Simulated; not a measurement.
# Al (Fm-3m): ballistic conductance

Aim: how many channels does Al (Fm-3m) offer at the Fermi level, and how does that depend on direction?

Program: an electronic-structure code. Level of theory: plane-wave DFT, RPBE, PAW files; ballistic transport by layer matching (Landauer), zero bias. Results are calculated unless marked as measured.

Report form: the programs' logs are mostly left out.

**1. Set-up**

The structure is cubic, space group Fm-3m (No. 225). Conventional cell: a = 4.050 Å, b = 4.050 Å, c = 4.050 Å, α = 90.00°, β = 90.00°, γ = 90.00°. Nearest to Al lie 12 Al at 2.86 Å.

**2. Ground state**

A single point of the primitive cell comes first: the pressure and the density of states show where the cell and the Fermi level stand, and the states by energy give velocity sums over the whole Fermi surface.

The input, input.yaml:

```yaml
crystal:
  lattice:
    - [0.0, 2.024805, 2.024805]
    - [2.024805, 0.0, 2.024805]
    - [2.024805, 2.024805, 0.0]
  atoms:
    - { symbol: Al, position: [0.0, 0.0, 0.0] }
hamiltonian:
  xc: rpbe
scf:
  occupations: { method: fermi_dirac, width: 0.1 }
kpoints:
  mp_grid: { grid: [17, 17, 17] }
output:
  states_by_energy: { minimum_broadening: 0.025 }
  dos: { projected: false, e_range: [-8, 6], de: 0.05 }
  forces: true
  stress: true
```

The run is started by

```sh
> dft run input.yaml --threads 2 --pin off --max-ram 4096MiB --backend cpu --events-out ev --progress --plain --runs-dir out
```

It took 17 s on 2 threads of AMD EPYC 9R45, shared host; peak memory 0.69 GiB.

This step gave:

```
free energy             : -540.4510 eV
energy at zero smearing : -540.4448 eV
Fermi energy            : 7.976 eV
pressure                : 0.9355 GPa
```

Cut short of the highest computed levels, where the bands run out. The density of states by energy, zero at the Fermi level; read off at these points:

```
energy (eV)  density of states (states/eV a cell)
     -8.000                                 0.209
     -7.750                                 0.217
     -7.500                                 0.225
     -7.250                                 0.234
     -7.000                                 0.242
     -6.750                                 0.250
     -6.500                                 0.258
     -6.250                                 0.266
     -6.000                                 0.274
     -5.750                                 0.281
     -5.500                                 0.289
     -5.250                                 0.299
     -5.000                                 0.319
     -4.750                                 0.344
     -4.500                                 0.319
     -4.250                                 0.328
     -4.000                                 0.297
     -3.750                                 0.316
     -3.550                                 0.396
     -3.500                                 0.373
     -3.250                                 0.358
     -3.000                                 0.410
     -2.750                                 0.395
     -2.500                                 0.364
     -2.250                                 0.393
     -2.000                                 0.344
     -1.750                                 0.325
     -1.550                                 0.370
     -1.500                                 0.332
     -1.250                                 0.362
     -1.000                                 0.429
     -0.750                                 0.456
     -0.500                                 0.397
     -0.250                                 0.345
      0.000                                 0.355
      0.250                                 0.406
      0.500                                 0.447
      0.750                                 0.436
      1.000                                 0.448
      1.250                                 0.425
      1.500                                 0.417
      1.750                                 0.422
      2.000                                 0.442
      2.250                                 0.457
      2.500                                 0.459
      2.750                                 0.460
      3.000                                 0.473
      3.250                                 0.477
      3.500                                 0.478
      3.750                                 0.481
      4.000                                 0.495
      4.250                                 0.504
      4.500                                 0.503
      4.750                                 0.519
      5.000                                 0.544
      5.250                                 0.563
      5.500                                 0.587
      5.650                                 0.622
      5.750                                 0.615
      6.000                                 0.583
```

The pressure of 0.94 GPa shows that this functional would expand the cell, by an amount that the stiffness sets; the lattice is kept as given.

**3. Current along the normal of (100)**

The cell is set up so that its first two vectors span the (100) plane. A perfect crystal passes every channel, so the count of right-moving states at the Fermi level is the result. The mesh across the current, 28×28, is finer than the density's, because channels open and close sharply across the zone. Energies from -0.27 to 0.27 eV in steps of 0.036 eV cover the slope of the Fermi function at 300 K, so the program can form a conductance.

System of this step: Al. Symmetry: Fm-3m, No. 225, cubic system. Conventional cell: a = 4.050 Å, b = 4.050 Å, c = 4.050 Å, α = 90.00°, β = 90.00°, γ = 90.00°. Nearest to Al lie 12 Al at 2.86 Å. built on the (1 0 0) plane.

The input, input.yaml:

```yaml
crystal:
  lattice:
    - [2.8635066922, 0.0, 0.0]
    - [0.0, 2.8635066922, 0.0]
    - [0.0, 0.0, 4.04961]
  atoms:
    - { symbol: Al, position: [0.0, 0.0, 0.0] }
    - { symbol: Al, position: [0.5, 0.5, 0.5] }
hamiltonian:
  xc: rpbe
scf:
  occupations: { method: fermi_dirac, width: 0.1 }
kpoints:
  mp_grid: { grid: [14, 14, 10] }
output:
  transmission:
    leads: [[0, 0]]
    kmesh: [28, 28]
    e_range: [-0.27, 0.27]
    de: 0.036
```

The job ended after 12 s (2 threads; peak memory 0.39 GiB).

Numbers from this step:

```yaml
free_energy: -1080.8934 eV
energy_at_zero_smearing: -1080.8795 eV
fermi_energy: 7.993 eV
cell_area: 8.200 Å²
ballistic_conductance_of_the_lead: 1.52e15 S/m²
estimated_errors_of_the_lead_s_conductance: 0, 5, 0.1 % (band edges, k-mesh, distance from neutral)
lead_conductance_per_cell: 1.610 G₀
```

Per spin. Open channels, zone mean, lead against energy, zero at the Fermi level:

| energy (eV) | open channels, zone mean, lead |
| --- | --- |
| -0.270 | 1.50 |
| -0.234 | 1.50 |
| -0.198 | 1.57 |
| -0.162 | 1.53 |
| -0.126 | 1.55 |
| -0.090 | 1.58 |
| -0.054 | 1.61 |
| -0.018 | 1.58 |
| 0.018 | 1.61 |
| 0.054 | 1.62 |
| 0.090 | 1.68 |
| 0.126 | 1.70 |
| 0.162 | 1.68 |
| 0.198 | 1.71 |
| 0.234 | 1.68 |
| 0.270 | 1.70 |

Open channels over k1 and k2. At -0.0180 eV from the Fermi level (the log's summary may quote the solved energy on the other side of it).

Ten even steps from '_' (0.00) to '@' (4.00), each cell a mean:
```
__@@@@--==++++++++++++++++++++++++++++++++++++++==--@@@@
==**####==--++++++++------------------++++++++--==####**
**====####++++++----::::::::::::::::::----++++++####====
======--####--::::::::::::::::::::::::::::::--####--====
++++++++++::==::::::------++++++------::::::==::++++++++
++++++++--::::::--::--++++++++++++++--::--::::::--++++++
++++++++::::::::--::::--------------::::--::::::::++++++
++++++::::::::==::::::::::::::::::::::::::==::::::::++++
======::::::::====::::::::::::::::::::::====::::::::====
++++++::::::--++++::::::::::::::::::::::++++--::::::++++
++++++::::::++++++::::::::::::::::::::::++++++::::::++++
++++++::::::==++++::::::::::::::::::::::++++==::::::++++
======::::::::====::::::::::::::::::::::====::::::::====
++++++::::::::++--::::::::::::::::::::::--++::::::::++++
++++++==::::::::::::::::::::::::::::::::::::::::::==++++
========--::::::==::--==============--::==::::::--======
++++++++++::--::::::------++++++------::::::--::++++++++
======--****--::::::::::::------::::::::::::--****--====
++==--####**====::::::::::::::::::::::::::====**####--==
**++####++--========------------------========--++####++
__@@%%==--======================================--==%%@@
##::::%%==========================================%%::::
```
Columns: k1 (b1) from -0.5 to 0.464; rows upwards: k2 (b2) from -0.5 to 0.464.

K parallel (0, 0); listed up to 1.5 Å⁻¹. Im kz of the slowest decaying states against energy, zero at the Fermi level:

```csv
energy (eV),decay 1 (Å⁻¹),decay 2 (Å⁻¹),decay 3 (Å⁻¹)
-0.270,1.21,1.36,-
-0.234,1.21,1.36,-
-0.198,1.20,1.36,-
-0.162,1.20,1.35,-
-0.126,1.19,1.35,-
-0.090,1.19,1.34,-
-0.054,1.19,1.34,1.50
-0.018,1.18,1.33,1.50
0.018,1.18,1.33,1.49
0.054,1.17,1.33,1.49
0.090,1.17,1.32,1.49
0.126,1.17,1.32,1.49
0.162,1.16,1.31,1.48
0.198,1.16,1.31,1.48
0.234,1.15,1.30,1.48
0.270,1.15,1.30,1.48
```

The program's largest error estimate for it is 5 %, from the k-mesh.

By hand: G/A = G0 N/A = 7.748×10⁻⁵ S × 1.610 / 8.200×10⁻²⁰ m² = 1.52×10¹⁵ S/m², with N the thermal mean of the channels per spin.

**4. Current along the normal of (110)**

The cell is set up so that its first two vectors span the (110) plane. A perfect crystal passes every channel, so the count of right-moving states at the Fermi level is the result.

This run holds the same structure in another cell (b 2.864 → 4.050 Å, c 4.050 → 2.864 Å).

The input, input.yaml:

```yaml
crystal:
  lattice:
    - [2.8635066922, 0.0, 0.0]
    - [0.0, 4.04961, 0.0]
    - [0.0, 0.0, 2.8635066922]
  atoms:
    - { symbol: Al, position: [0.0, 0.0, 0.0] }
    - { symbol: Al, position: [0.5, 0.5, 0.5] }
hamiltonian:
  xc: rpbe
scf:
  occupations: { method: fermi_dirac, width: 0.1 }
kpoints:
  mp_grid: { grid: [14, 10, 14] }
output:
  transmission:
    leads: [[0, 0]]
    kmesh: [28, 20]
    e_range: [-0.27, 0.27]
    de: 0.036
```

Elapsed: 30 s, on 2 threads; peak memory 0.4 GiB.

Numbers from this step:

* cell area: 11.60 Å²
* ballistic conductance of the lead: 1.44e15 S/m²
* estimated errors of the lead's conductance: 0, 6, 0 % (band edges, k-mesh, distance from neutral)
* lead conductance per cell: 2.161 G₀

Per spin. Open channels, zone mean, lead against energy, zero at the Fermi level:

| energy (eV) | open channels, zone mean, lead |
| --- | --- |
| -0.270 | 2.05 |
| -0.234 | 2.06 |
| -0.198 | 2.07 |
| -0.162 | 2.06 |
| -0.126 | 2.07 |
| -0.090 | 2.10 |
| -0.054 | 2.16 |
| -0.018 | 2.17 |
| 0.018 | 2.13 |
| 0.054 | 2.20 |
| 0.090 | 2.23 |
| 0.126 | 2.19 |
| 0.162 | 2.24 |
| 0.198 | 2.27 |
| 0.234 | 2.26 |
| 0.270 | 2.24 |

Open channels over k1 and k2. At -0.0180 eV from the Fermi level (the log's summary may quote the solved energy on the other side of it).

Ten even steps from '0' (0.00) to '9' (4.00):
```
0000557555555555555555755000
0955527555555555555555725559
0999522755555555555557225999
9599722755555555555557227995
9597722255555555555552227795
9927772275555555555572277729
9772772275555555555572277277
5777272275577777775572272777
5577722257227777722752227775
5557779597777777777795977755
5577722257227777722752227775
5777272275577777775572272777
9772772275555555555572277277
9927772275555555555572277729
9597722255555555555552227795
9599722755555555555557227995
0999522755555555555557225999
0955527555555555555555725559
0000557555555555555555755000
0000099555555555555555990000
```
Columns: k1 (b1) from -0.5 to 0.464; rows upwards: k2 (b2) from -0.5 to 0.45.

K parallel (0, 0); listed up to 1.5 Å⁻¹. The Im kz of the slowest decaying states by energy, zero at the Fermi level:

```csv
energy (eV),decay 1 (Å⁻¹),decay 2 (Å⁻¹)
-0.270,1.36,1.37
-0.234,1.35,1.37
-0.198,1.35,1.37
-0.162,1.35,1.36
-0.126,1.34,1.36
-0.090,1.34,1.36
-0.054,1.33,1.36
-0.018,1.33,1.35
0.018,1.32,1.35
0.054,1.32,1.35
0.090,1.32,1.34
0.126,1.31,1.34
0.162,1.31,1.34
0.198,1.30,1.33
0.234,1.30,1.33
0.270,1.29,1.33
```

The ballistic conductance of the lead is 1.4e15 S/m², 5.1 % under the 1.5e15 S/m² of the last finished run, within the error estimates, leads' steps apart, of 5 and 6 %.

**5. Current along the normal of (111)**

The cell is set up so that its first two vectors span the (111) plane. A perfect crystal passes every channel, so the count of right-moving states at the Fermi level is the result.

System of this step: Al. Symmetry: Fm-3m, No. 225, cubic system. The conventional cell has a = 4.050 Å, b = 4.050 Å, c = 4.050 Å, α = 90.00°, β = 90.00°, γ = 90.00°. Nearest to Al lie 12 Al at 2.86 Å. built on the (1 1 1) plane.

The input, input.yaml:

```yaml
crystal:
  lattice:
    - [2.8635066922, 0.0, 0.0]
    - [-1.4317533461, 2.4798695393, 0.0]
    - [0.0, 0.0, 7.0141302708]
  atoms:
    - { symbol: Al, position: [0.0, 0.0, 0.0] }
    - { symbol: Al, position: [0.3333333333, 0.6666666667, 0.3333333333] }
    - { symbol: Al, position: [0.6666666667, 0.3333333333, 0.6666666667] }
hamiltonian:
  xc: rpbe
scf:
  occupations: { method: fermi_dirac, width: 0.1 }
kpoints:
  mp_grid: { grid: [16, 16, 6] }
output:
  transmission:
    leads: [[0, 0]]
    kmesh: [34, 34]
    e_range: [-0.27, 0.27]
    de: 0.036
```

It took 14 s on 2 threads; peak memory 0.41 GiB.

Numbers from this step:

| Item | Value |
| --- | --- |
| free energy | -1621.3541 eV |
| energy at zero smearing | -1621.3358 eV |
| Fermi energy | 7.998 eV |
| cell area | 7.101 Å² |
| ballistic conductance of the lead | 1.45e15 S/m² |
| estimated errors of the lead's conductance | 0, 3, 0.1 % (band edges, k-mesh, distance from neutral) |
| lead conductance per cell | 1.333 G₀ |

Per spin. Open channels, zone mean, lead against energy, zero at the Fermi level:

| energy (eV) | open channels, zone mean, lead |
| --- | --- |
| -0.270 | 1.24 |
| -0.234 | 1.28 |
| -0.198 | 1.28 |
| -0.162 | 1.28 |
| -0.126 | 1.28 |
| -0.090 | 1.27 |
| -0.054 | 1.30 |
| -0.018 | 1.33 |
| 0.018 | 1.34 |
| 0.054 | 1.35 |
| 0.090 | 1.38 |
| 0.126 | 1.39 |
| 0.162 | 1.39 |
| 0.198 | 1.41 |
| 0.234 | 1.40 |
| 0.270 | 1.42 |

Open channels over k1 and k2. At -0.0180 eV from the Fermi level (the log's summary may quote the solved energy on the other side of it).

Ten even steps from '_' (0.00) to '@' (3.00), each cell a mean:
```
****++--====****------++**======++++****************--++************
**==--++******==--------====****++++====********@@**--__==**%%******
++--********++----------------++++******==++++**%%==--..__----%%****
--++******==----------------------====****++++==****--____..__--****
++++++--------------------------------------++++++++--....--....--++
------------------------------------------------------******==******
==++--------------------------------------------------**==**%%%%****
==++**------------------------------------------------++**--********
**--**++------------------------------------------------**++==******
**==++****----------------------------------------------++****--****
****--****++----------------------------------------------****++==**
******--****==----------------------------------------------****==++
******++==****----------------------------------------------==****--
++********--**==------------------------------------------------**==
--****####++==**------------------------------------------------==**
++****%%********----------------------------------------------------
--==----::----------------------------------------------------------
==**++..__..____--****==**++++++----------------------------++++****
==****##::::__::--++##**====++******====----------------==********--
******%%##++..__--++@@******++====******++--------------********==--
**************==--****************====++++++**==------****++++--==**
**********====**--==**====************++++++====++----**==--++++****
```
Columns: k1 (b1) from -0.5 to 0.471; rows upwards: k2 (b2) from -0.5 to 0.471.

The ballistic conductance of the lead is 1.5e15 S/m², 0.71 % over the 1.4e15 S/m² of the last finished run, within the error estimates, leads' steps apart, of 6 and 3 %.

**6. Current along the normal of (211)**

The cell is set up so that its first two vectors span the (211) plane. A perfect crystal passes every channel, so the count of right-moving states at the Fermi level is the result.

System of this step: Al. Symmetry: Fm-3m, No. 225, cubic system. Conventional cell: a = 4.050 Å, b = 4.050 Å, c = 4.050 Å, α = 90.00°, β = 90.00°, γ = 90.00°. Nearest to Al lie 12 Al at 2.86 Å. built on the (2 1 1) plane.

The input, input.yaml:

```yaml
crystal:
  lattice:
    - [7.0141302708, 0.0, 0.0]
    - [0.0, 2.8635066922, 0.0]
    - [0.0, 0.0, 4.9597390786]
  atoms:
    - { symbol: Al, position: [0.0, 0.0, 0.0] }
    - { symbol: Al, position: [0.3333333333, 0.5, 0.1666666667] }
    - { symbol: Al, position: [0.6666666667, 0.0, 0.3333333333] }
    - { symbol: Al, position: [0.0, 0.5, 0.5] }
    - { symbol: Al, position: [0.3333333333, 0.0, 0.6666666667] }
    - { symbol: Al, position: [0.6666666667, 0.5, 0.8333333333] }
hamiltonian:
  xc: rpbe
scf:
  occupations: { method: fermi_dirac, width: 0.1 }
kpoints:
  mp_grid: { grid: [6, 14, 8] }
output:
  transmission:
    leads: [[0, 0]]
    kmesh: [12, 28]
    e_range: [-0.27, 0.27]
    de: 0.036
```

It took 2.4 min on 2 threads; peak memory 0.58 GiB; 4.6 min of CPU time.

This step gave:

| Item | Value |
| --- | --- |
| free energy | -3242.6902 eV |
| energy at zero smearing | -3242.6499 eV |
| Fermi energy | 7.993 eV |
| cell area | 20.09 Å² |
| ballistic conductance of the lead | 1.49e15 S/m² |
| estimated errors of the lead's conductance | 0, 3.8, 0.1 % (band edges, k-mesh, distance from neutral) |
| lead conductance per cell | 3.858 G₀ |

Per spin. Table of open channels, zone mean, lead by energy, zero at the Fermi level:

```
energy (eV)  open channels, zone mean, lead
     -0.270                            3.66
     -0.234                            3.67
     -0.198                            3.71
     -0.162                            3.66
     -0.126                            3.74
     -0.090                            3.73
     -0.054                            3.78
     -0.018                            3.85
      0.018                            3.92
      0.054                            3.91
      0.090                            3.91
      0.126                            3.90
      0.162                            3.99
      0.198                            4.00
      0.234                            3.97
      0.270                            4.00
```

Open channels over k1 and k2. At -0.0180 eV from the Fermi level (the log's summary may quote the solved energy on the other side of it).

Ten even steps from '0' (2.00) to '9' (6.00), each cell a mean:
```
959997679995
986667876668
981455755418
532444344423
012355555321
011675557611
001353335310
422254245222
420244244202
530255255203
550255255205
540255255204
520255255202
521255255212
002253235220
010675557601
012365556321
322455355422
970455755407
995557875559
968987778986
686699899668
```
Columns: k1 (b1) from -0.5 to 0.417; rows upwards: k2 (b2) from -0.5 to 0.464.

K parallel (0, 0); listed up to 1.5 Å⁻¹. The Im kz of the slowest decaying states by energy, zero at the Fermi level:

```csv
energy (eV),decay 1 (Å⁻¹),decay 2 (Å⁻¹),decay 3 (Å⁻¹)
-0.270,0.470,1.36,1.37
-0.234,0.459,1.36,1.37
-0.198,0.448,1.35,1.36
-0.162,0.436,1.35,1.36
-0.126,0.423,1.35,1.36
-0.090,0.411,1.34,1.36
-0.054,0.398,1.34,1.35
-0.018,0.384,1.33,1.35
0.018,0.371,1.33,1.35
0.054,0.356,1.32,1.34
0.090,0.341,1.32,1.34
0.126,0.325,1.31,1.34
0.162,0.308,1.31,1.33
0.198,0.291,1.31,1.33
0.234,0.272,1.30,1.33
0.270,0.251,1.30,1.32
```

The ballistic conductance of the lead is 1.5e15 S/m², 2.4 % over the 1.5e15 S/m² of the last finished run, within the error estimates, leads' steps apart, of 3 and 3.8 %.

(Part 1 of 2 ends here.)

[Logs are printed without paths, hosts, clocks, repeated set-up lines and the standing remarks that a program may print on its own settings, such as how far it seeks lower states.]

[Hosts, paths, dates, database ids (printed as entryN), source tags and the programs' standing remarks are cut or masked in the printed files.]
